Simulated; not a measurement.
**CeBRh3 (Pm-3m): phonon-mediated transition temperature**

Aim: the phonon-mediated transition temperature of CeBRh3 (Pm-3m) at ambient pressure, over a range of μ*. The cell shown first is a relaxed one, from steps not shown here.

Main program and level: unnamed code; DFT PBEsol, scalar-relativistic, plane waves, PAW, the trivalent lanthanide norm-conserving with 4f in the core; PAW set nc+soft_1.

### 1. The cell after earlier relaxation steps

The structure is cubic, space group Pm-3m (No. 221). Conventional cell: a = 4.232 Å, b = 4.232 Å, c = 4.232 Å, α = 90.00°, β = 90.00°, γ = 90.00°. Nearest to Ce lie 12 Rh at 2.99 Å and 8 B at 3.66 Å. B has 6 Rh at 2.12 Å and 8 Ce at 3.66 Å nearest. Rh has 2 B at 2.12 Å and 4 Ce at 2.99 Å and 8 Rh at 2.99 Å nearest. Farther neighbours are not listed.

### 2. Resistivity: q 2×2×2, k 6×6×6, scattering 8×8×8

The run that gives the couplings also evaluates McMillan's and Allen and Dynes's formulas and, where asked, the Eliashberg equations, over a range of μ*.

File input.yaml:

```yaml
crystal:
  lattice:
    - [4.2315271803, 0.0, 0.0]
    - [0.0, 4.2315271803, 0.0]
    - [0.0, 0.0, 4.2315271803]
  atoms:
    - { symbol: Ce, position: [0.0, 0.0, 0.0] }
    - { symbol: B, position: [0.5, 0.5, 0.5] }
    - { symbol: Rh, position: [0.0, 0.5, 0.5] }
    - { symbol: Rh, position: [0.5, 0.0, 0.5] }
    - { symbol: Rh, position: [0.5, 0.5, 0.0] }
kpoints:
  mp_grid: { grid: [6, 6, 6] }
hamiltonian:
  xc: pbesol
  pseudopotentials:
    kind: paw
    paw:
      Ce: "pseudopotentials/pbe/nc/lanthanide_3plus/Ce.nc.paw"
      folder: soft_1
    xc_functional: pbe
scf:
  occupations: { method: methfessel_paxton, width: 0.2 }
output:
  eigenvalues: true
phonons:
  method: dfpt
  qmesh: [2, 2, 2]
  temperatures: { t_max: 1000, t_step: 50 }
  qpath:
    path:
      - [[0.0, 0.0, 0.0], [0.0, 0.5, 0.0], [0.5, 0.5, 0.0], [0.0, 0.0, 0.0], [0.5, 0.5, 0.5], [0.0, 0.5, 0.0]]
      - [[0.5, 0.5, 0.5], [0.5, 0.5, 0.0]]
    npoints: 10
  electrical_resistivity:
    mesh: [8, 8, 8]
    temperatures: [20.0, 50.0, 80.0, 100.0, 150.0, 200.0, 273.0, 300.0, 400.0, 500.0, 600.0, 800.0]
  superconductivity: { mesh: [8, 8, 8] }
```

Run with:

```sh
$ dft run input.yaml --threads 8 --pin off --max-ram 20480MiB --backend cpu --events-out ev --progress --plain --runs-dir out
```

Numbers of over 12 decimals in the logs are rounded to 6 here.

What it wrote:

```text
Ce: read from a norm-conserving record beside PAW files; such a site has no one-centre terms, and under a hybrid no exact exchange with its core (scaled_semilocal), whatever hamiltonian.pseudopotentials.frozen_core_exchange says
Engine: dft, aarch64-unknown-linux-gnu
Pseudopotentials: kind: paw
Pseudopotential: Ce, nc, valence charge 11, recommended cutoff 653.07327 eV (normal), <dir>
Pseudopotential: B, paw, valence charge 3, recommended cutoff 420 eV (normal), soft_1/B.paw
Pseudopotential: Rh, paw, valence charge 17, recommended cutoff 420 eV (normal), soft_1/Rh.paw
Functional definition: PBEsol
  exchange = pbesol_x
  correlation = pbesol_c
Crystal: 5 atoms, lattice volume = 75.769 Å³
Basis set: ecut = 653.07327 eV, 2897 PW (Γ), exchange–correlation on 72×72×72 points (8 copies of the dense FFT grid, shifted against one another)
Bands: 39, of which v1, the nominal top of the filled ones, is band 33 counted from 1 (32 counted from 0)
Symmetry: 48 space group operations
k-points: 20 of 216
Non-local potential: Ce, projectors of the file, l = 0: 2, l = 1: 2, l = 2: 2, l = 3: 1
Non-local potential: B, projectors of the file, l = 0: 2, l = 1: 2, l = 2: 1
Non-local potential: Rh, projectors of the file, l = 0: 3, l = 1: 2, l = 2: 2, l = 3: 1
PAW form: soft (Blöchl's): semilocal exchange-correlation on the pseudo side does not see the compensation charge
PAW frozen core: B, regenerated for the run's functional, and the local potential with it (the file was generated under x = pbe(κ = 0.804, μ = 0.219515), c = pbe(β = 0.066725))
PAW frozen core: Rh, regenerated for the run's functional, and the local potential with it (the file was generated under x = pbe(κ = 0.804, μ = 0.219515), c = pbe(β = 0.066725))
PAW one-centre angular grid: B, 110 points (default); XC on 64 Gauss nodes
PAW one-centre angular grid: Rh, 590 points (default); XC on 64 Gauss nodes
Initial density: superposition of atomic densities (chi_scale 0.1, normalization cell, long waves kept (reshape's long-wave potential 0.00 eV rms))
Initial wavefunctions: pseudopotential atomic-orbital guess
Functional: x = pbesol(κ = 0.804, μ = 0.123457), c = pbesol(β = 0.046)
SCF iter   1: F=—  HF=-20150.946115 eV  |F-HF|=—  |Δ(HF+E_count)|=         —  Δρ=2.05e-1  dr2=4.82e1  ethr=3.10e-3  ⟨swp⟩=4.9  Hψ=2478  notcnv=0
preconditioner: auto → Kerker (q_TF=auto, 2.659 Å⁻¹)  [metal: Δε(μ)=0.015 eV  Ē_g=7.799 eV  σ=0.200 eV  W_gap=0.06  n_scr=26 (ndim 8)  ℏωp=26.6 eV  f_vac=0.000  D(μ)=3.23/eV (n_scr^D=26)]
SCF iter   2: F=—  HF=-20143.801010 eV  |F-HF|=—  |Δ(HF+E_count)|=    7.15e0  S|Δr|=    0.00e0  Δρ=7.40e-2  dr2=6.36e0  ethr=3.10e-3  ⟨swp⟩=3.0  Hψ=1731  notcnv=0  defer=7
SCF iter   3: F=—  HF=-20142.727223 eV  |F-HF|=—  |Δ(HF+E_count)|=    1.07e0  S|Δr|=    0.00e0  Δρ=1.24e-2  dr2=9.80e-2  ethr=3.10e-3  ⟨swp⟩=2.4  Hψ=1336  notcnv=0  defer=18
SCF iter   4: F=—  HF=-20142.711506 eV  |F-HF|=—  |Δ(HF+E_count)|=   1.57e-2  S|Δr|=    0.00e0  Δρ=1.72e-3  dr2=2.43e-3  ethr=1.51e-4  ⟨swp⟩=2.1  Hψ=1339  notcnv=0  defer=18
SCF iter   5: F=—  HF=-20142.711154 eV  |F-HF|=—  |Δ(HF+E_count)|=   3.52e-4  S|Δr|=    0.00e0  Δρ=5.55e-4  dr2=2.68e-4  ethr=3.74e-6  ⟨swp⟩=2.5  Hψ=1228  notcnv=0  defer=18
SCF iter   6: F=—  HF=-20142.711108 eV  |F-HF|=—  |Δ(HF+E_count)|=   4.59e-5  S|Δr|=    0.00e0  Δρ=1.28e-4  dr2=2.32e-5  ethr=4.12e-7  ⟨swp⟩=2.2  Hψ=1153  notcnv=0  defer=18
SCF iter   7: F=—  HF=-20142.711096 eV  |F-HF|=—  |Δ(HF+E_count)|=   1.21e-5  S|Δr|=    0.00e0  Δρ=4.24e-5  dr2=1.80e-6  ethr=3.56e-8  ⟨swp⟩=2.0  Hψ=964  notcnv=0  defer=18
SCF iter   8: F=—  HF=-20142.711101 eV  |F-HF|=—  |Δ(HF+E_count)|=   4.61e-6  S|Δr|=    0.00e0  Δρ=5.39e-6  dr2=3.36e-8  ethr=2.77e-9  ⟨swp⟩=2.0  Hψ=1134  notcnv=0  defer=18
SCF iter   9: F=—  HF=-20142.711101 eV  |F-HF|=—  |Δ(HF+E_count)|=   8.28e-9  S|Δr|=    0.00e0  Δρ=1.09e-6  dr2=1.10e-9  ethr=5.16e-11  ⟨swp⟩=2.0  Hψ=1121  notcnv=0  defer=18
SCF iter  10: F=—  HF=-20142.711101 eV  |F-HF|=—  |Δ(HF+E_count)|=  2.18e-10  S|Δr|=    0.00e0  Δρ=2.06e-7  dr2=2.77e-11  ethr=1.70e-12  ⟨swp⟩=2.0  Hψ=1140  notcnv=0  defer=18
[...]
SCF 1 converged in 11 iterations: F = -20142.711101 eV  dr2 = 2.44e-12
  greatest PAW one-centre occupation: 0.999 electrons in one spin orbital (limit 2), on the Rh atom at site 4 (counted from 0), in its partial waves of l = 0
phonons: the bands overlap, so this run is a metal and interpolates without the dipole-dipole term. If the crystal is really an insulator or semiconductor, its LO-TO splitting is missing
NSCF: frozen V_eff on 20 k-points
NSCF: frozen V_eff on 64 k-points
DFPT response loops at q = (0, 0, 0) (fractional): preconditioner auto → Kerker (q_TF=auto, 2.659 Å⁻¹) (partly filled bands, converged f_vac=0.000); β = 1.00, the filter's whole step (`scf.mixing.beta` (0.50) is not read by the response loops under this deck's `scf.mixing.preconditioner`; to damp them name `kerker` or `kerker_dos`, under which they read `scf.mixing.beta`, and type it under 1.00, their step now; both keys bind the ground state too); Broyden in place of MSR1
NSCF: frozen V_eff on 128 k-points
DFPT response loops at q = (0, 0, -0.5) (fractional): mixed as the last ones told, above
NSCF: frozen V_eff on 128 k-points
DFPT response loops at q = (0, -0.5, -0.5) (fractional): mixed as the last ones told, above
NSCF: frozen V_eff on 128 k-points
DFPT response loops at q = (-0.5, -0.5, -0.5) (fractional): mixed as the last ones told, above
[...]
SCF iter   2: F=—  HF=-20143.801010 eV  |F-HF|=—  |Δ(HF+E_count)|=    7.15e0  S|Δr|=    0.00e0  Δρ=7.40e-2  dr2=6.36e0  ethr=3.10e-3  ⟨swp⟩=3.0  Hψ=1731  notcnv=0  defer=7
SCF iter   3: F=—  HF=-20142.727223 eV  |F-HF|=—  |Δ(HF+E_count)|=    1.07e0  S|Δr|=    0.00e0  Δρ=1.24e-2  dr2=9.80e-2  ethr=3.10e-3  ⟨swp⟩=2.4  Hψ=1336  notcnv=0  defer=18
SCF iter   4: F=—  HF=-20142.711506 eV  |F-HF|=—  |Δ(HF+E_count)|=   1.57e-2  S|Δr|=    0.00e0  Δρ=1.72e-3  dr2=2.43e-3  ethr=1.51e-4  ⟨swp⟩=2.1  Hψ=1339  notcnv=0  defer=18
SCF iter   5: F=—  HF=-20142.711154 eV  |F-HF|=—  |Δ(HF+E_count)|=   3.52e-4  S|Δr|=    0.00e0  Δρ=5.55e-4  dr2=2.68e-4  ethr=3.74e-6  ⟨swp⟩=2.5  Hψ=1228  notcnv=0  defer=18
SCF iter   6: F=—  HF=-20142.711108 eV  |F-HF|=—  |Δ(HF+E_count)|=   4.59e-5  S|Δr|=    0.00e0  Δρ=1.28e-4  dr2=2.32e-5  ethr=4.12e-7  ⟨swp⟩=2.2  Hψ=1153  notcnv=0  defer=18
SCF iter   7: F=—  HF=-20142.711096 eV  |F-HF|=—  |Δ(HF+E_count)|=   1.21e-5  S|Δr|=    0.00e0  Δρ=4.24e-5  dr2=1.80e-6  ethr=3.56e-8  ⟨swp⟩=2.0  Hψ=964  notcnv=0  defer=18
[...]
600.00      4.0408e1              no      4.0408e1      4.0408e1      4.0408e1        4.3586e1          3.7436e1
    800.00      5.0627e1              no      5.0627e1      5.0627e1      5.0627e1        5.8583e1          4.6538e1
  mean free path at 20 K (of a tensor a third of its trace): 8060 nm by what each carries, 3982 by the Fermi surface alone
  Hall coefficient in a weak field at 20 K (a third of the trace): 8.341e-10 m³/C (as a tensor it moves by 33.8 % between the two finest meshes); by each state's relaxation time: 8.610e-10 m³/C; by a constant relaxation time: 4.838e-10 m³/C
  mean free path at 50 K (of a tensor a third of its trace): 205 nm by what each carries, 112 by the Fermi surface alone
  Hall coefficient in a weak field at 50 K (a third of the trace): 6.230e-10 m³/C (as a tensor it moves by 28.2 % between the two finest meshes); by each state's relaxation time: 5.785e-10 m³/C; by a constant relaxation time: 4.852e-10 m³/C
  mean free path at 80 K (of a tensor a third of its trace): 63.0 nm by what each carries, 37.4 by the Fermi surface alone
  Hall coefficient in a weak field at 80 K (a third of the trace): 5.515e-10 m³/C (as a tensor it moves by 26.9 % between the two finest meshes); by each state's relaxation time: 5.166e-10 m³/C; by a constant relaxation time: 4.877e-10 m³/C
  mean free path at 100 K (of a tensor a third of its trace): 41.3 nm by what each carries, 25.4 by the Fermi surface alone
  Hall coefficient in a weak field at 100 K (a third of the trace): 5.302e-10 m³/C (as a tensor it moves by 27.0 % between the two finest meshes); by each state's relaxation time: 5.003e-10 m³/C; by a constant relaxation time: 4.891e-10 m³/C
  mean free path at 150 K (of a tensor a third of its trace): 22.4 nm by what each carries, 14.2 by the Fermi surface alone
  Hall coefficient in a weak field at 150 K (a third of the trace): 5.129e-10 m³/C (as a tensor it moves by 26.6 % between the two finest meshes); by each state's relaxation time: 4.883e-10 m³/C; by a constant relaxation time: 4.913e-10 m³/C
  mean free path at 200 K (of a tensor a third of its trace): 15.6 nm by what each carries, 9.98 by the Fermi surface alone
  Hall coefficient in a weak field at 200 K (a third of the trace): 5.110e-10 m³/C (as a tensor it moves by 25.1 % between the two finest meshes); by each state's relaxation time: 4.883e-10 m³/C; by a constant relaxation time: 4.926e-10 m³/C
  mean free path at 273 K (of a tensor a third of its trace): 10.9 nm by what each carries, 6.99 by the Fermi surface alone
  Hall coefficient in a weak field at 273 K (a third of the trace): 5.157e-10 m³/C (as a tensor it moves by 23.1 % between the two finest meshes); by each state's relaxation time: 4.941e-10 m³/C; by a constant relaxation time: 4.943e-10 m³/C
  mean free path at 300 K (of a tensor a third of its trace): 9.92 nm by what each carries, 6.30 by the Fermi surface alone
  Hall coefficient in a weak field at 300 K (a third of the trace): 5.192e-10 m³/C (as a tensor it moves by 22.5 % between the two finest meshes); by each state's relaxation time: 4.978e-10 m³/C; by a constant relaxation time: 4.949e-10 m³/C
  mean free path at 400 K (of a tensor a third of its trace): 7.58 nm by what each carries, 4.64 by the Fermi surface alone
  Hall coefficient in a weak field at 400 K (a third of the trace): 5.445e-10 m³/C (as a tensor it moves by 22.0 % between the two finest meshes); by each state's relaxation time: 5.231e-10 m³/C; by a constant relaxation time: 4.979e-10 m³/C
  mean free path at 500 K (of a tensor a third of its trace): 6.90 nm by what each carries, 3.72 by the Fermi surface alone
  Hall coefficient in a weak field at 500 K (a third of the trace): 6.393e-10 m³/C (as a tensor it moves by 27.7 % between the two finest meshes); by each state's relaxation time: 6.315e-10 m³/C; by a constant relaxation time: 5.015e-10 m³/C
  mean free path at 600 K (of a tensor a third of its trace): 7.04 nm by what each carries, 3.14 by the Fermi surface alone
  Hall coefficient in a weak field at 600 K (a third of the trace): 8.026e-10 m³/C (as a tensor it moves by 33.8 % between the two finest meshes); by each state's relaxation time: 8.248e-10 m³/C; by a constant relaxation time: 5.056e-10 m³/C
  mean free path at 800 K (of a tensor a third of its trace): 8.72 nm by what each carries, 2.51 by the Fermi surface alone
  Hall coefficient in a weak field at 800 K (a third of the trace): 1.321e-9 m³/C (as a tensor it moves by 41.0 % between the two finest meshes); by each state's relaxation time: 1.451e-9 m³/C; by a constant relaxation time: 5.150e-10 m³/C
  the resistivity times a path that all electrons share, by the Fermi surface of the deck's mesh alone (a third of the trace): 1.271e-15 Ω·m²
  not converged in the mesh (λ; λ_tr; the resistivity at 20 K by 7.23 %; the resistivity at 50 K by 17.58 %; the resistivity at 80 K by 24.25 %; the resistivity at 100 K by 25.69 %; the resistivity at 150 K by 25.86 %; the resistivity at 200 K by 24.87 %; the resistivity at 273 K by 24.34 %; the resistivity at 300 K by 24.37 %; the resistivity at 400 K by 25.31 %; the resistivity at 500 K by 27.73 %; the resistivity  [...]
  vibrations of 8 cells: unjudged by the run; compare a larger repeat
  the changes of the potential over all sites missed a rigid shift's by 0.00 % (the site terms' by 0.01 %)
  at the force constants' own smearing the fine mesh and the k-points of their solves give squared frequencies that differ by 2.7 % of the larger at the most, at (0, -0.5, -0.5)
--- Superconductivity: potentials and phonons of a 2×2×2 supercell ---
           mesh         λ    ħω_log (meV)  μ* declared at (meV)
          8×8×8    0.2638          15.626               23.240
          4×4×4    0.1974          15.894               21.831
  λ by the species' shares of the modes' patterns: Ce 0.0586, B 0.0201, Rh 0.1851
  with the Fermi level up to 74.8 meV (the hardest mode) off, states and modes as they are: density of states 1.8344 to 2.4041 /eV of one spin and cell, λ 0.1983 to 0.3368
  transition temperature on the deck's mesh (K), isotropic and anisotropic, restricted to the Fermi surface (FSR) and over the full bandwidth (FBW), and the last with the density of states resolved in a narrower window:
        μ*   McMillan   Allen–Dynes      iso. FSR      iso. FBW    aniso. FSR    aniso. FBW  narrow window
      0.08      0.069         0.069    none_found    none_found    none_found    none_found     none_found
      0.10      0.020         0.021    none_found    none_found    none_found    none_found     none_found
      0.12      0.004         0.004    none_found    none_found    none_found    none_found     none_found
      0.13      0.001         0.001    none_found    none_found    none_found    none_found     none_found
      0.14      0.000         0.000    none_found    none_found    none_found    none_found     none_found
      0.16      0.000         0.000    none_found    none_found    none_found    none_found     none_found
      0.20      0.000         0.000    none_found    none_found    none_found    none_found     none_found
  none_found: no transition down to 0.1 K
  isotope coefficients −∂ln Tc/∂ln M under μ* = 0.13, the force constants as they are, of the isotropic transitions restricted to the Fermi surface and over the full bandwidth: Ce - and -, B - and -, Rh - and -
  not converged in the mesh (λ): between neighbouring meshes, the two finest first, λ moves by 25.18 % and the anisotropic transition temperature over the full bandwidth at μ* = 0.13 by nothing (neither mesh has one); converged means that the two finest part by at most 2.00 % and 5.00 %
  vibrations of 8 cells: unjudged by the run; compare a larger repeat
  the changes of the potential over all sites missed a rigid shift's by 0.00 % (the site terms' by 0.01 %)
  at the force constants' own smearing the fine mesh and the k-points of their solves give squared frequencies that differ by 2.7 % of the larger at the most, at (0, -0.5, -0.5)
[key lines of the parts left out:]
SCF converged after 11 iterations
Free energy (F): -20142.711101 eV
Fermi energy:    17.897375 eV
```

Elapsed: 4.1 min, on 8 threads of Arm Neoverse V1, shared host; peak memory 3.5 GiB; 31 min of CPU time.

The files freeze the 4f shell of Ce into the core, so its moment is left out.

This step gave:

```yaml
volume_per_atom: 15.15 Å³/atom
metallic_on_mesh: yes
gap_on_the_k_mesh: 0 eV
zero_point_energy: 0.2029 eV/cell
share_of_imaginary_modes_in_the_plain_interpolation_between_solved_wavevectors: 0
highest_frequency_solved_or_plainly_interpolated: 602.7 cm⁻¹
debye_temperature_second_moment: 509 K
resistivity_at_300_k: 20.17 μΩ cm
coupling_constant_lambda: 0.2638
density_of_states_at_the_fermi_level: 2.028 states/eV a spin and cell
log_mean_phonon_energy_omega_log: 15.63 meV
transport_coupling_constant_lambda_tr: 0.2891, 0.2891, 0.2891 (xx, yy, zz)
drude_plasma_energy: 4.032, 4.032, 4.032 eV (xx, yy, zz)
resistivity_times_mean_free_path: 12.71, 12.71, 12.71 × 10⁻¹⁶ Ω m² (xx, yy, zz)
second_moment_phonon_energy_omega: 23.24 meV
```

An empty cell: under 1 mK by a formula, or no transition down to the floor of the Eliashberg search. Transition temperatures:

```csv
μ*,McMillan Tc (K),Allen–Dynes Tc (K)
0.08,0.0686,0.0692
0.1,0.0203,0.0205
0.12,0.00383,0.00386
0.13,0.00128,0.00129
0.14,-,-
0.16,-,-
0.2,-,-
```

(Part 1 of 2 ends here.)

[Logs are printed without paths, hosts, clocks, repeated set-up lines and the standing remarks that a program may print on its own settings, such as how far it seeks lower states.]

[Hosts, paths, dates, database ids (printed as entryN), source tags and the programs' standing remarks are cut or masked in the printed files.]
